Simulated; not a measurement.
# Where S_N puts its levels in the gap of Li9S3N (Pm-3m), part 2 of 2

Wanted: the transition levels of a antisite in Li9S3N (Pm-3m), from a cell of 104 host atoms with 1 N taken out and 1 S put in.

Place-levels on PBEsol runs: charge-transition levels and formation energies with image-charge correction and potential alignment at the atomic sites.

So far. Step 3 (Levels against the band edges, PBEsol): Under PBEsol the gap is 2.37 eV, (+1/0) 2.44 (outside the gap) (with band filling) eV.

**3. Levels against the band edges, PBEsol (continued)**

Levels between the charges placed, in eV above the valence top:

|  | gap (eV) | (+1/0) |
| --- | --- | --- |
| PBEsol | 2.37 | 2.44 |

Corrections by state:

| charge | moment (μB) | image terms and alignment (eV) | band filling (eV) | ε used | over the lowest of its charge, as the program ranks them, band filling apart (eV) |
| --- | --- | --- | --- | --- | --- |
| +1 | 0.0 | 0.268 | - | 11.18 | 0.000 |
| 0 | 1.0 | 0.000 | -0.260 | - | 0.000 |

The charged structures listed were also run neutral, and place-levels reads from each pair, by the potential or the spins, how wide the charge is by which they differ; that can be the carrier of either run.

| charge | rms radius (Å) | spread where it is widest against the cell (Å) | wide from (Å) | reading |
| --- | --- | --- | --- | --- |
| +1 | 7.4 | 4.29 | 1.89 | wide |

The neutral runs of these pairs need not share the spin of the lowest neutral state, and very wide values only mean spread over the cell.

From the program's caveats on the states, each cut to its opening words:

- charge +1: it parts from the run at its places by a charge that spreads by about 4.3 Å along one vector (1.9 Å or more is wide), by its potential at epsilon 4.54, taken [...]
- charge +1: its displacements don't fall off away from the defect: farther atoms stand 0.024 Å off the host's places
- charge 0 (1 μB): a band-filling correction moves a carrier to the host's band edge, which changes its energy by -0.260 eV
- charge 0 (1 μB): its displacements don't fall off away from the defect: farther atoms stand 0.028 Å off the host's places

Formation energies (eV), elemental references (Δμ(N) = 0.00 eV, Δμ(S) = 0.00 eV):

| charge | Fermi level at the valence top | at the conduction bottom |
| --- | --- | --- |
| +1 | -3.26 | -0.89 |
| 0 | -0.82 | -0.82 |

**4. The same at the relaxations' own k-points**

The relaxations' own energies give the levels at their sampling, for comparison.

The input, levels.relax_mesh.yaml:

```yaml
host:
  run: host.relax.run
  levels_from: { run: edges.relax.run }
states: [q0_M1.relax.run, qp1.relax.run]
chemical_potentials:
  "N":
    energy: -378.471758
    dataset: "<sha256 of the dataset>"
  S:
    energy: -884.879081
    dataset: "<sha256 of the dataset>"
```

Command:

```console
dft place-levels levels.relax_mesh.yaml -- --threads 4 --pin off --max-ram 7536MiB
```

Numbers of over 12 decimals in the logs are rounded to 6 here.

The log of the run:

```text
[...]
formation energy of charge +1: -3.260 eV with the Fermi level at the valence edge
formation energy of charge 0: -0.820 eV with the Fermi level at the valence edge
  edges by pbesol of host.levels_from (edges.relax.run), its mesh sampled to repeats of 27.27 Å (the valence edge +0.075 eV and the conduction edge -0.572 eV from those of the host's own run), gap 2.365 eV; the host is sampled to repeats of 15.43 Å
[... the lines on each state left out ...]
```

Elapsed: 0.12 s, on 4 threads of Arm Neoverse V1, shared host.

Levels between neighbouring charges, in eV above the valence top:

|  | gap (eV) | (+1/0) |
| --- | --- | --- |
| one point at (¼, ¼, ¼) | 2.37 | 2.44 |
| a 2×2×2 shifted mesh | 2.37 | 2.44 |

Going from one point at (¼, ¼, ¼) to a 2×2×2 shifted mesh moves formation energies against the elements by up to 0.00 eV; band-filling terms, which differ between samplings, are in these energies.

**5. Placing the levels, LDA**

LDA on the same structure is run to see how far the result rests on the functional, though not on the errors that semilocal functionals share; the sampling changes too, to one point at (¼, ¼, ¼), so differences hold both changes.

The input, qp1.lda/input.yaml:

```yaml
crystal:
  checkpoint: "../qp1.relax.run"
  host: checkpoint
total_charge: 1
basis:
  ecutwfc: 420
  xc_grid: 2
hamiltonian:
  xc: lda
kpoints:
  mp_grid: { grid: [1, 1, 1], shift: [0.25, 0.25, 0.25] }
scf:
  occupations: { method: fermi_dirac, width: 0.01 }
  max_iter: 60
output:
  forces: true
  eigenvalues: true
  charged_corrections:
    epsilon: 4.54
    static_epsilon: 11.18
    defect_position: [0.5, 0.5, 0.5]
  eigenstates: { localisation: true }
  populations: true
  band_densities: [{ bands: [v1, v1] }, { bands: [c1, c1] }]
  write_density: true
  write_potential: true
  volumetric_format: npy
checkpoint:
  write: "../qp1.lda.run"
  compress: false
  write_wavefunctions: false
  write_every: 100000
```

Elapsed: 42 s, on 4 threads; peak memory 2 GiB.

The input, levels.lda.yaml:

```yaml
host:
  run: host.lda.run
  levels_from: { run: edges.lda.run }
states: [q0_M1.lda.run, qp1.lda.run]
geometry_from:
  q0_M1.lda.run: q0_M1.relax.run
  qp1.lda.run: qp1.relax.run
  host.lda.run: host.relax.run
chemical_potentials:
  "N":
    energy: -373.57575
    dataset: "<sha256 of the dataset>"
  S:
    energy: -869.479588
    dataset: "<sha256 of the dataset>"
```

Command:

```console
dft place-levels levels.lda.yaml -- --threads 4 --pin off --max-ram 7536MiB
```

The log of the run:

```text
[...]
formation energy of charge +1: -3.254 eV with the Fermi level at the valence edge
formation energy of charge 0: -0.846 eV with the Fermi level at the valence edge
  edges by lda of host.levels_from (edges.lda.run), its mesh sampled to repeats of 27.27 Å (the valence edge +0.076 eV and the conduction edge -0.571 eV from those of the host's own run), gap 2.363 eV; the host is sampled to repeats of 15.43 Å
[... the lines on each state left out ...]
```

It took 0.21 s on 4 threads.

Under LDA the gap is 2.36 eV, (+1/0) 2.41 (outside the gap) (with band filling) eV.

**6. Side by side**

Levels between neighbouring charges, in eV above each run's own valence top:

|  | gap (eV) | (+1/0) | CPU time a state at this stage (restarts are quicker than cold starts) |
| --- | --- | --- | --- |
| PBEsol, 2×2×2 shifted mesh | 2.37 | 2.44 | 20 min |
| LDA on PBEsol structures, (¼, ¼, ¼) | 2.36 | 2.41 | 4.5 min |

**7. What came out**

```
gap of the host                                                             : 2.37 eV (PBEsol)
level (plus 1/0)                                                            : 2.44 eV above the valence top, past the conduction bottom (2.70 eV above the valence top without the band-filling term)
lowest of the charges placed, just above the valence top (0.02 eV)          : +1
lowest of the charges placed, just below the conduction bottom (0.02 eV)    : +1
lowest formation energy at mid-gap of the charges run, elemental references : -2.08 eV
```

What this shows: Of the charges placed (0 and +1), +1 is the lowest from 0.02 eV above the valence top to 0.02 eV below the conduction bottom, a gap of 2.37 eV. Charges above +1 and below 0 were not placed, so these runs say nothing of levels that involve them. States placed: +1 at 0 μB; 0 at 1 μB. Other spin states or structures, where not listed, weren't placed. The program finds carriers beyond a band edge of the host and adds a band-filling term at charge 0 (-0.26 eV); steps to such a charge show no bound level, and a defect level inside a band would be read the same way. The lowest formation energy (elemental references) is negative across the gap, so the defect would form by itself: these chemical potentials lie beyond what competing compounds allow, or the host is unstable against it. Going from one point at (¼, ¼, ¼) to a 2×2×2 shifted mesh moves formation energies against the elements by up to 0.00 eV; band-filling terms, which differ between samplings, are in these energies. What this leaves open: PBEsol makes the gap too small and tends to spread out bound carriers; where a gas molecule sets a chemical potential or the host's formation energy, its binding is uncorrected.

[Logs are printed without paths, hosts, clocks, repeated set-up lines and the standing remarks that a program may print on its own settings, such as how far it seeks lower states.]

[Hosts, paths, dates, database ids (printed as entryN), source tags and the programs' standing remarks are cut or masked in the printed files.]

[Where a table of states has a column of steps, it counts the stored structures, which are thinned; the runs took as many ionic steps or more.]

[A defect's name tells the site on which it was built; relaxed atoms can leave that site.]

[For some hosts the program warned that the k-mesh of the response run may be too coarse for force constants and the static dielectric constant; such warnings are not shown here.]
